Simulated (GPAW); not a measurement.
# Zn K-edge XANES of Al2ZnSe4 (I-4)

Aim: the dependence of the Zn K near-edge features of Al2ZnSe4 (I-4) on volume.

Calculated with GPAW 26.7.0; X-ray absorption from dipole matrix elements to empty bands, plane-wave PAW LDA.

Report form: the programs' logs are mostly left out.

### 1. The starting structure

The structure is tetragonal, space group I-4 (No. 82). Conventional cell: a = 5.503 Å, b = 5.503 Å, c = 10.900 Å, α = 90.00°, β = 90.00°, γ = 90.00°. Nearest to Se lie 2 Al at 2.38 Å and 1 Zn at 2.44 Å. Zn has 4 Se at 2.44 Å nearest. Nearest to Al lie 4 Se at 2.38 Å. Nearest to Al lie 4 Se at 2.38 Å. Farther neighbours and most contacts between anions are not listed.

Coordinates:

```
Se Zn Al
1.0
    -2.75150    2.75150    5.45000
     2.75150   -2.75150    5.45000
     2.75150    2.75150   -5.45000
Se Zn Al
4 1 2
Direct
  0.13000 0.62000 0.01000
  0.88000 0.87000 0.49000
  0.61000 0.12000 0.99000
  0.38000 0.39000 0.51000
  0.00000 0.00000 0.00000
  0.50000 0.50000 0.00000
  0.75000 0.25000 0.50000
```

### 2. Ground state of the crystal

The ground state comes first: it tells whether the system has a gap, which decides how the excited electron is treated.

scf.py reads:

```python
import numpy as np
from ase import Atoms
from ase.parallel import parprint, paropen
from gpaw import GPAW, PW, FermiDirac, Mixer, MixerDif, setup_paths
from gpaw.test import gen
setup_paths.insert(0, '.')
gen('Zn', name='nch1s', xcname='LDA', corehole=(1, 0, 0), write_xml=True)
from gpaw.mpi import world
world.barrier()

atoms = Atoms('Se4ZnAl2',
    cell=[[-2.7515, 2.7515, 5.45],
     [2.7515, -2.7515, 5.45],
     [2.7515, 2.7515, -5.45]],
    scaled_positions=[[0.13, 0.62, 0.01],
     [0.88, 0.87, 0.49],
     [0.61, 0.12, 0.99],
     [0.38, 0.39, 0.51],
     [0, 0, 0],
     [0.5, 0.5, 0],
     [0.75, 0.25, 0.5]],
    pbc=True)
atoms.calc = calc = GPAW(legacy_gpaw=True, mode=PW(430), xc='LDA', setups={4: 'nch1s'},
    kpts={'size': (5, 5, 5), 'gamma': True}, occupations=FermiDirac(0.05),
    charge=0, mixer=Mixer(0.1, 5, 50), maxiter=150,
    convergence={'density': 0.0001}, txt='scf.txt')
energy = atoms.get_potential_energy() + calc.get_reference_energy()
ef = calc.get_fermi_level()
out = dict(energy=energy, fermi=ef, forces=atoms.get_forces().tolist())
parprint(f'all-electron energy {energy:.4f} eV, Fermi level {ef:.4f} eV')
ev = np.array([[calc.get_eigenvalues(k, s) for k in range(len(calc.get_ibz_k_points()))] for s in range(calc.get_number_of_spins())])
out['homo'], out['lumo'], out['counts'] = ev[ev < ef].max(), ev[ev > ef].min(), sorted(set((ev < ef).sum((0, 2)).tolist()))
out['filled'] = (ev[:, 0] < ef).sum(1).tolist()
import json
with paropen('out.json', 'w') as f:
    json.dump(out, f)
```

Run with:

```
> OMP_NUM_THREADS=1 mpirun -n 2 gpaw python scf.py
```

Wall time 44 s (2 MPI ranks of Arm Neoverse V1, shared host); peak memory 0.25 GiB; 88 s of CPU time.

The mesh shows a gap of 2.19 eV, so the hole is first treated in a charged cell, without the excited electron.

### 3. Reference energy of the cell

The photon energy needs a difference of total energies, so the cell and mesh of the coming hole run are first run without a hole.

This run holds the same structure in another cell (a 6.697 → 5.503 Å, b 6.697 → 5.503 Å, α 131.5 → 114.3°, β 131.5 → 114.3°, γ 71.1 → 90.0°).

Changes to scf.py since step 2:

```diff
@@ -11,9 +11,9 @@
 atoms = Atoms('Se4ZnAl2',
-    cell=[[-2.7515, 2.7515, 5.45],
-     [2.7515, -2.7515, 5.45],
-     [2.7515, 2.7515, -5.45]],
-    scaled_positions=[[0.13, 0.62, 0.01],
-     [0.88, 0.87, 0.49],
-     [0.61, 0.12, 0.99],
-     [0.38, 0.39, 0.51],
+    cell=[[-5.503, 0, 0],
+     [0, 5.503, 0],
+     [2.7515, -2.7515, -5.45]],
+    scaled_positions=[[0.38, 0.39, 0.26],
+     [0.13, 0.62, 0.74],
+     [0.88, 0.87, 0.26],
+     [0.61, 0.12, 0.74],
      [0, 0, 0],
@@ -23,3 +23,3 @@
 atoms.calc = calc = GPAW(legacy_gpaw=True, mode=PW(430), xc='LDA', setups={4: 'nch1s'},
-    kpts={'size': (5, 5, 5), 'gamma': True}, occupations=FermiDirac(0.05),
+    kpts={'size': (4, 4, 4), 'gamma': True}, occupations=FermiDirac(0.02),
     charge=0, mixer=Mixer(0.1, 5, 50), maxiter=150,
```

The job ended after 31 s (2 MPI ranks; peak memory 0.24 GiB; 62 s of CPU time).

Reference energy: -326045.937 eV with the cores included.

### 4. Spectrum with FCH, Zn atom 5

The holes are 5.5 Å apart. In GPAW the data set carries the hole's charge, so charge=0 means a charged cell and charge=-1 a neutral one. The excited electron is left out and a uniform background balances the charge. After the field has converged, empty bands are computed with the density fixed and the dipole matrix elements are summed.

The absorber has 4 Se at 2.44 Å (tetrahedral, site symmetry -4).

xas.py reads:

```python
import numpy as np
from ase import Atoms
from ase.parallel import parprint, paropen
from gpaw import GPAW, PW, FermiDirac, Mixer, MixerDif, setup_paths
from gpaw.test import gen
setup_paths.insert(0, '.')
gen('Zn', name='fch1s', xcname='LDA', corehole=(1, 0, 1), write_xml=True)
from gpaw.mpi import world
world.barrier()

atoms = Atoms('Se4ZnAl2',
    cell=[[-5.503, 0, 0],
     [0, 5.503, 0],
     [2.7515, -2.7515, -5.45]],
    scaled_positions=[[0.38, 0.39, 0.26],
     [0.13, 0.62, 0.74],
     [0.88, 0.87, 0.26],
     [0.61, 0.12, 0.74],
     [0, 0, 0],
     [0.5, 0.5, 0],
     [0.75, 0.25, 0.5]],
    pbc=True)
atoms.calc = calc = GPAW(legacy_gpaw=True, mode=PW(430), xc='LDA', setups={4: 'fch1s'},
    kpts={'size': (4, 4, 4), 'gamma': True}, occupations=FermiDirac(0.02),
    charge=0, mixer=Mixer(0.1, 5, 50), maxiter=150,
    convergence={'density': 0.0001}, txt='scf.txt')
energy = atoms.get_potential_energy() + calc.get_reference_energy()
ef = calc.get_fermi_level()
out = dict(energy=energy, fermi=ef, forces=atoms.get_forces().tolist())
parprint(f'all-electron energy {energy:.4f} eV, Fermi level {ef:.4f} eV')
ev = np.array([[calc.get_eigenvalues(k, s) for k in range(len(calc.get_ibz_k_points()))] for s in range(calc.get_number_of_spins())])
out['homo'], out['lumo'], out['counts'] = ev[ev < ef].max(), ev[ev > ef].min(), sorted(set((ev < ef).sum((0, 2)).tolist()))
out['filled'] = (ev[:, 0] < ef).sum(1).tolist()

from ase.units import Ha
from gpaw.xas import dipole_matrix_elements
nb = int(calc.get_number_of_electrons() / 2) + 101
top, nb = nb, nb + 8 + nb // 12
nscf = calc.fixed_density(kpts={'size': (4, 4, 4), 'gamma': True}, nbands=nb,
    convergence={'bands': top, 'eigenstates': 1e-5}, maxiter=60, txt='nscf.txt')
cell = atoms.cell.array
ops = [cell.T @ U.T @ np.linalg.inv(cell.T) for U in nscf.wfs.kd.symmetry.op_scc]
filled = [21]  # bands filled in the ground state, by spin
E = np.arange(-6, 34, 0.1)
fwhm = np.interp(E, [4, 25], [1.67, 3.5])
Y, X, zero, highest = 0, 0, 1e9, 1e9
for spin in range(nscf.get_number_of_spins()):
    wfs = nscf.wfs
    A = dipole_matrix_elements(wfs.setups[4])
    eps = np.zeros((wfs.kd.nibzkpts, nb))
    d = np.zeros((3, A.shape[1], wfs.kd.nibzkpts, nb), complex)
    for kpt in wfs.kpt_u:
        if kpt.s == spin and 4 in kpt.P_ani:
            eps[kpt.k] = kpt.eps_n * Ha
            d[:, :, kpt.k] = (kpt.weight * wfs.nspins / 2) ** 0.5 * np.inner(A, kpt.P_ani[4])
    world.sum(eps)
    world.sum(d)
    T = np.einsum('amkn,bmkn->abkn', d, d.conj()).real
    T = sum(np.einsum('ai,ijkn,bj->abkn', R, T, R) for R in ops) / len(ops)
    empty = np.ones_like(eps, bool) & (np.arange(nb) >= filled[spin])
    zero, highest = min(zero, eps[empty].min()), min(highest, eps[:, top - 1].min())
    lines = [(eps, T, empty)] if spin == 0 else lines + [(eps, T, empty)]
for eps, T, empty in lines:
    f = np.einsum('aakn->akn', T).reshape(3, -1)
    x = eps.ravel() - zero
    w = np.interp(x, E, fwhm) / 2.35482
    g = np.exp(-0.5 * ((E[:, None] - x) / w) ** 2) / (w * (2 * np.pi) ** 0.5)
    Y = Y + (f * empty.ravel()) @ g.T
    X = X + (f * ~empty.ravel()) @ g.T
out.update(E=E.round(2).tolist(), xas=Y.tolist(), xes=X.tolist(), zero=zero, valid=highest - zero, nk=len(eps), nb=nb)
for i in range(0, len(E), 10):
    parprint(f'{E[i]:7.2f}', *(f'{v:10.3e}' for v in Y[:, i]))
import json
with paropen('out.json', 'w') as f:
    json.dump(out, f)
```

Run with:

```
> OMP_NUM_THREADS=1 mpirun -n 2 gpaw python xas.py
```

Run time: 2.3 min. Hardware: 2 MPI ranks; peak memory 0.35 GiB.

The Zn K spectrum, Zn atom 5, full core hole (charged cell) (energy from the lowest empty level; intensity scaled to a mean of 1 over the first 20 eV; polarised curves are means over the symmetry-equivalent atoms):

```csv
E (eV),isotropic,ε ⊥ c,ε ∥ c
-2.00,0.00,0.00,0.00
-1.25,0.00,0.00,0.00
-0.50,0.01,0.01,0.03
0.25,0.09,0.06,0.16
1.00,0.33,0.26,0.47
1.75,0.71,0.62,0.87
2.50,1.01,0.96,1.12
3.25,1.34,1.37,1.26
4.00,1.88,2.04,1.57
4.75,2.11,2.28,1.76
5.50,1.64,1.68,1.55
6.25,1.13,1.09,1.21
7.00,0.96,0.87,1.15
7.75,0.90,0.77,1.14
8.50,0.85,0.75,1.04
9.25,0.90,0.86,0.98
10.00,0.99,1.00,0.97
10.75,1.03,1.06,0.97
11.50,1.02,1.06,0.95
12.25,1.00,1.05,0.91
13.00,0.99,1.03,0.90
13.75,0.97,1.00,0.92
14.50,0.92,0.92,0.90
15.25,0.84,0.84,0.84
16.00,0.78,0.78,0.77
16.75,0.79,0.80,0.77
17.50,0.85,0.86,0.83
18.25,0.90,0.90,0.91
19.00,0.90,0.88,0.93
19.75,0.85,0.83,0.89
20.50,0.82,0.81,0.85
21.25,0.82,0.82,0.83
22.00,0.83,0.82,0.84
22.75,0.81,0.81,0.82
23.50,0.77,0.77,0.78
24.25,0.74,0.74,0.74
25.00,0.73,0.74,0.71
25.75,0.74,0.75,0.72
26.50,0.77,0.78,0.75
27.25,0.79,0.80,0.78
28.00,0.79,0.79,0.80
28.75,0.78,0.78,0.79
29.50,0.77,0.76,0.78
30.25,0.75,0.74,0.78
31.00,0.75,0.73,0.78
31.75,0.74,0.72,0.79
```

Main maxima below 30 eV (height): 4.6 eV (2.13), 11.0 eV (1.03), 18.6 eV (0.91) and 27.8 eV (0.80). A K edge sees empty p states on the absorber.

The hole costs E(hole) − E(ground) = 9667.28 eV, and the lowest empty level of the hole cell on the spectrum's mesh lies at 5.22 eV, which puts the zero at 9672.50 eV. One term is added: -30.82 eV, since the hole is spin-paired here and a spin-polarised one costs that much less in the free atom (computed apart). The photon energy is then 9641.68 eV. The tabulated edge of the element is 9659 eV. The functional and the charged cell's background leave an error in such absolute values: in the free atom LDA prices this hole 19.1 eV below PBE (computed apart), and PBE is itself good to a few eV.

### 5. Reference energy of the cell

The cell changes for the next run, so it gets a reference energy of its own.

The cell differs from the one that the last finished run ended in (a 5.503 → 5.557 Å, b 5.503 → 5.557 Å, c 6.697 → 6.763 Å).

Changes to scf.py since step 3:

```diff
@@ -11,5 +11,5 @@
 atoms = Atoms('Se4ZnAl2',
-    cell=[[-5.503, 0, 0],
-     [0, 5.503, 0],
-     [2.7515, -2.7515, -5.45]],
+    cell=[[-5.55748869, 0, 0],
+     [0, 5.55748869, 0],
+     [2.77874435, -2.77874435, -5.50396391]],
     scaled_positions=[[0.38, 0.39, 0.26],
```

Run with:

```
> OMP_NUM_THREADS=1 mpirun -n 2 gpaw python scf.py
```

Elapsed: 55 s, on 2 MPI ranks; peak memory 0.25 GiB.

Reference energy: -326045.897 eV with the cores included.

### 6. Spectrum with FCH, Zn atom 5

Shorter bonds are expected to push antibonding states and scattering resonances up, and longer ones down; the cell is scaled to test that.

Changed against the first core-hole run: volume scale from 1 to 1.03.

Changes to xas.py since step 4:

```diff
@@ -11,5 +11,5 @@
 atoms = Atoms('Se4ZnAl2',
-    cell=[[-5.503, 0, 0],
-     [0, 5.503, 0],
-     [2.7515, -2.7515, -5.45]],
+    cell=[[-5.55748869, 0, 0],
+     [0, 5.55748869, 0],
+     [2.77874435, -2.77874435, -5.50396391]],
     scaled_positions=[[0.38, 0.39, 0.26],
@@ -36,3 +36,3 @@
 from gpaw.xas import dipole_matrix_elements
-nb = int(calc.get_number_of_electrons() / 2) + 101
+nb = int(calc.get_number_of_electrons() / 2) + 104
 top, nb = nb, nb + 8 + nb // 12
```

Run with:

```
> OMP_NUM_THREADS=1 mpirun -n 2 gpaw python xas.py
```

Wall time 4.5 min (2 MPI ranks); peak memory 0.48 GiB.

```csv
E (eV),first run,this run
-2.0,0.00,0.00
-1.0,0.00,0.00
0.0,0.05,0.04
1.0,0.33,0.29
2.0,0.82,0.79
3.0,1.20,1.19
4.0,1.88,1.91
5.0,2.01,2.08
6.0,1.26,1.31
7.0,0.96,0.97
8.0,0.87,0.86
9.0,0.87,0.88
10.0,0.99,1.00
11.0,1.03,1.04
12.0,1.01,1.01
13.0,0.99,0.98
14.0,0.96,0.93
15.0,0.87,0.83
16.0,0.78,0.76
17.0,0.80,0.81
18.0,0.89,0.89
19.0,0.90,0.88
20.0,0.84,0.83
21.0,0.82,0.82
22.0,0.83,0.83
23.0,0.80,0.79
24.0,0.75,0.74
25.0,0.73,0.74
26.0,0.75,0.77
27.0,0.79,0.79
28.0,0.79,0.79
29.0,0.78,0.77
30.0,0.76,0.75
31.0,0.75,0.75
32.0,0.74,0.75
```

The scaled spectrum changes by 2 % r.m.s. The highest intensity below 24 eV stays at 4.6 eV.

The photon energy of the zero moves by -0.15 eV.

### 7. Reference energy of the cell

The cell differs from the one that the last finished run ended in (a 5.557 → 5.611 Å, b 5.557 → 5.611 Å, c 6.763 → 6.828 Å).

Changes to scf.py since step 5:

```diff
@@ -11,5 +11,5 @@
 atoms = Atoms('Se4ZnAl2',
-    cell=[[-5.55748869, 0, 0],
-     [0, 5.55748869, 0],
-     [2.77874435, -2.77874435, -5.50396391]],
+    cell=[[-5.61092936, 0, 0],
+     [0, 5.61092936, 0],
+     [2.80546468, -2.80546468, -5.55688988]],
     scaled_positions=[[0.38, 0.39, 0.26],
```

Run with:

```
> OMP_NUM_THREADS=1 mpirun -n 2 gpaw python scf.py
```

The job ended after 32 s (2 MPI ranks; peak memory 0.24 GiB; 64 s of CPU time).

Reference energy: -326045.805 eV with the cores included.

### 8. Spectrum with FCH, Zn atom 5

Changed against the first core-hole run: volume scale from 1 to 1.06.

Changes to xas.py since step 6:

```diff
@@ -11,5 +11,5 @@
 atoms = Atoms('Se4ZnAl2',
-    cell=[[-5.55748869, 0, 0],
-     [0, 5.55748869, 0],
-     [2.77874435, -2.77874435, -5.50396391]],
+    cell=[[-5.61092936, 0, 0],
+     [0, 5.61092936, 0],
+     [2.80546468, -2.80546468, -5.55688988]],
     scaled_positions=[[0.38, 0.39, 0.26],
@@ -36,3 +36,3 @@
 from gpaw.xas import dipole_matrix_elements
-nb = int(calc.get_number_of_electrons() / 2) + 104
+nb = int(calc.get_number_of_electrons() / 2) + 107
 top, nb = nb, nb + 8 + nb // 12
```

Run with:

```
> OMP_NUM_THREADS=1 mpirun -n 2 gpaw python xas.py
```

It took 2.5 min on 2 MPI ranks; peak memory 0.36 GiB; 4.9 min of CPU time.

```csv
E (eV),first run,this run
-2.0,0.00,0.00
-1.0,0.00,0.00
0.0,0.05,0.03
1.0,0.33,0.25
2.0,0.82,0.75
3.0,1.20,1.18
4.0,1.88,1.93
5.0,2.01,2.15
6.0,1.26,1.36
7.0,0.96,0.99
8.0,0.87,0.86
9.0,0.87,0.89
10.0,0.99,1.02
11.0,1.03,1.05
12.0,1.01,1.01
13.0,0.99,0.96
14.0,0.96,0.90
15.0,0.87,0.80
16.0,0.78,0.75
17.0,0.80,0.82
18.0,0.89,0.90
19.0,0.90,0.87
20.0,0.84,0.83
21.0,0.82,0.82
22.0,0.83,0.82
23.0,0.80,0.78
24.0,0.75,0.74
25.0,0.73,0.75
26.0,0.75,0.78
27.0,0.79,0.79
28.0,0.79,0.78
29.0,0.78,0.77
30.0,0.76,0.76
31.0,0.75,0.75
32.0,0.74,0.76
```

Against the first run the r.m.s. difference is 5 %. The highest intensity below 24 eV goes from 4.6 eV (2.13) to 4.6 eV (2.24).

The photon energy of the zero moves by -0.28 eV.

### 9. Reference energy of the cell

The cell differs from the one that the last finished run ended in (a 5.611 → 5.663 Å, b 5.611 → 5.663 Å, c 6.828 → 6.892 Å).

Changes to scf.py since step 7:

```diff
@@ -11,5 +11,5 @@
 atoms = Atoms('Se4ZnAl2',
-    cell=[[-5.61092936, 0, 0],
-     [0, 5.61092936, 0],
-     [2.80546468, -2.80546468, -5.55688988]],
+    cell=[[-5.66337099, 0, 0],
+     [0, 5.66337099, 0],
+     [2.8316855, -2.8316855, -5.60882644]],
     scaled_positions=[[0.38, 0.39, 0.26],
```

Run with:

```
> OMP_NUM_THREADS=1 mpirun -n 2 gpaw python scf.py
```

Elapsed: 53 s, on 2 MPI ranks; peak memory 0.25 GiB; 1.8 min of CPU time.

Reference energy: -326045.668 eV with the cores included.

### 10. Spectrum with FCH, Zn atom 5

Changed against the first core-hole run: volume scale from 1 to 1.09.

Changes to xas.py since step 8:

```diff
@@ -11,5 +11,5 @@
 atoms = Atoms('Se4ZnAl2',
-    cell=[[-5.61092936, 0, 0],
-     [0, 5.61092936, 0],
-     [2.80546468, -2.80546468, -5.55688988]],
+    cell=[[-5.66337099, 0, 0],
+     [0, 5.66337099, 0],
+     [2.8316855, -2.8316855, -5.60882644]],
     scaled_positions=[[0.38, 0.39, 0.26],
@@ -36,3 +36,3 @@
 from gpaw.xas import dipole_matrix_elements
-nb = int(calc.get_number_of_electrons() / 2) + 107
+nb = int(calc.get_number_of_electrons() / 2) + 110
 top, nb = nb, nb + 8 + nb // 12
```

Run with:

```
> OMP_NUM_THREADS=1 mpirun -n 2 gpaw python xas.py
```

It took 4.9 min on 2 MPI ranks; peak memory 0.5 GiB; 9.8 min of CPU time.

```csv
E (eV),first run,this run
-2.0,0.00,0.00
-1.0,0.00,0.00
0.0,0.05,0.03
1.0,0.33,0.22
2.0,0.82,0.71
3.0,1.20,1.17
4.0,1.88,1.95
5.0,2.01,2.22
6.0,1.26,1.41
7.0,0.96,0.99
8.0,0.87,0.85
9.0,0.87,0.90
10.0,0.99,1.03
11.0,1.03,1.06
12.0,1.01,1.00
13.0,0.99,0.94
14.0,0.96,0.87
15.0,0.87,0.77
16.0,0.78,0.75
17.0,0.80,0.83
18.0,0.89,0.90
19.0,0.90,0.86
20.0,0.84,0.82
21.0,0.82,0.83
22.0,0.83,0.81
23.0,0.80,0.77
24.0,0.75,0.74
25.0,0.73,0.76
26.0,0.75,0.78
27.0,0.79,0.79
28.0,0.79,0.78
29.0,0.78,0.77
30.0,0.76,0.76
31.0,0.75,0.76
32.0,0.74,0.77
```

The scaled spectrum changes by 7 % r.m.s. The highest intensity below 24 eV goes from 4.6 eV (2.13) to 4.6 eV (2.30).

The photon energy of the zero moves by -0.40 eV.

### 11. The volumes side by side

```csv
volume,nearest distance (Å),shift of the zero (eV),maximum 1 (eV above own zero),maximum 2 (eV above own zero),maximum 3 (eV above own zero)
1,2.439,+0.00,4.6,11.0,18.6
1.03,2.463,-0.15,4.6,10.8,18.4
1.06,2.487,-0.28,4.6,10.8,18.2
1.09,2.510,-0.40,4.6,10.6,18.0
```

The curves, each shifted by its zero's change so that they share one photon-energy axis, counted from the zero at V × 1:

```csv
E (eV),V × 1,V × 1.03,V × 1.06,V × 1.09
-2.0,0.00,0.00,0.00,0.00
-1.0,0.00,0.00,0.00,0.00
0.0,0.05,0.06,0.07,0.07
1.0,0.33,0.35,0.38,0.39
2.0,0.82,0.85,0.88,0.90
3.0,1.20,1.27,1.34,1.43
4.0,1.88,2.01,2.12,2.23
5.0,2.01,1.99,1.96,1.93
6.0,1.26,1.23,1.20,1.18
7.0,0.96,0.96,0.94,0.92
8.0,0.87,0.86,0.85,0.84
9.0,0.87,0.90,0.93,0.96
10.0,0.99,1.02,1.04,1.06
11.0,1.03,1.04,1.04,1.04
12.0,1.01,1.01,1.00,0.98
13.0,0.99,0.97,0.95,0.92
14.0,0.96,0.92,0.87,0.83
15.0,0.87,0.82,0.78,0.75
16.0,0.78,0.76,0.76,0.77
17.0,0.80,0.83,0.85,0.87
18.0,0.89,0.90,0.90,0.89
19.0,0.90,0.88,0.86,0.84
20.0,0.84,0.83,0.82,0.82
21.0,0.82,0.82,0.83,0.83
22.0,0.83,0.82,0.81,0.80
23.0,0.80,0.78,0.76,0.75
24.0,0.75,0.74,0.74,0.75
25.0,0.73,0.74,0.75,0.77
26.0,0.75,0.77,0.78,0.79
27.0,0.79,0.79,0.79,0.78
28.0,0.79,0.79,0.78,0.77
29.0,0.78,0.77,0.76,0.76
30.0,0.76,0.75,0.76,0.76
31.0,0.75,0.75,0.75,0.76
```

### 12. Summary of results

| Quantity | Value |
| --- | --- |
| absorber and edge | Zn K, atom 5 of the ground-state input (counted from 1) |
| surroundings | 4 Se at 2.44 Å (tetrahedral, site symmetry -4) |
| highest intensity below 24 eV | 4.6 eV above the zero, height 2.13 |
| photon energy of the zero, with the added terms | 9641.7 eV (raw 9672.5 eV; LDA puts this hole about 19 eV below PBE, itself good to a few eV) |

In words: From V × 1 to V × 1.09 the nearest distance grows by 0.071 Å and the zero moves by -0.40 eV. Above their own zero, the maxima move from 4.6 to 4.6 eV, from 11.0 to 10.6 eV and from 18.6 to 18.0 eV. The Zn K edge of atom 5, with 4 Se at 2.44 Å (tetrahedral, site symmetry -4), has its highest intensity of the first 24 eV at 4.6 eV above the zero, near 9646 eV in photon energy (LDA puts this hole about 19 eV below PBE, itself good to a few eV), 2.1 times the mean level of the first 20 eV (Gaussian full width 1.67 eV up to 4 eV, rising linearly to 3.5 eV at 25 eV). At the Zn K edge of atom 5 polarisation matters most near 4.4 eV, where the curves differ by 0.6 on this scale. The script folds with a Gaussian, whereas the core hole's own line is a Lorentzian, so the onset is too steep and the first peak too high. The holes are only 5.5 Å apart, so the shape is probably not converged with cell size; no larger cell was run here. The mesh is coarse (0.32 Å⁻¹ between points), so small maxima may be mesh ripples. The structure is a published determination, not relaxed.

[Logs are printed without paths, hosts, clocks, repeated set-up lines and the standing remarks that a program may print on its own settings, such as how far it seeks lower states.]

[Hosts, paths, dates, database ids (printed as entryN), source tags and the programs' standing remarks are cut or masked in the printed files.]

[Lists of maxima count a maximum above −3 eV only where it reaches 4 % of the highest in the window and stands out from its surroundings by 2 % of it (1.5 % where it reaches 55 %); shoulders and weaker maxima are passed over, and of the rest the first, up to two pre-edge ones and the few strongest are named.]
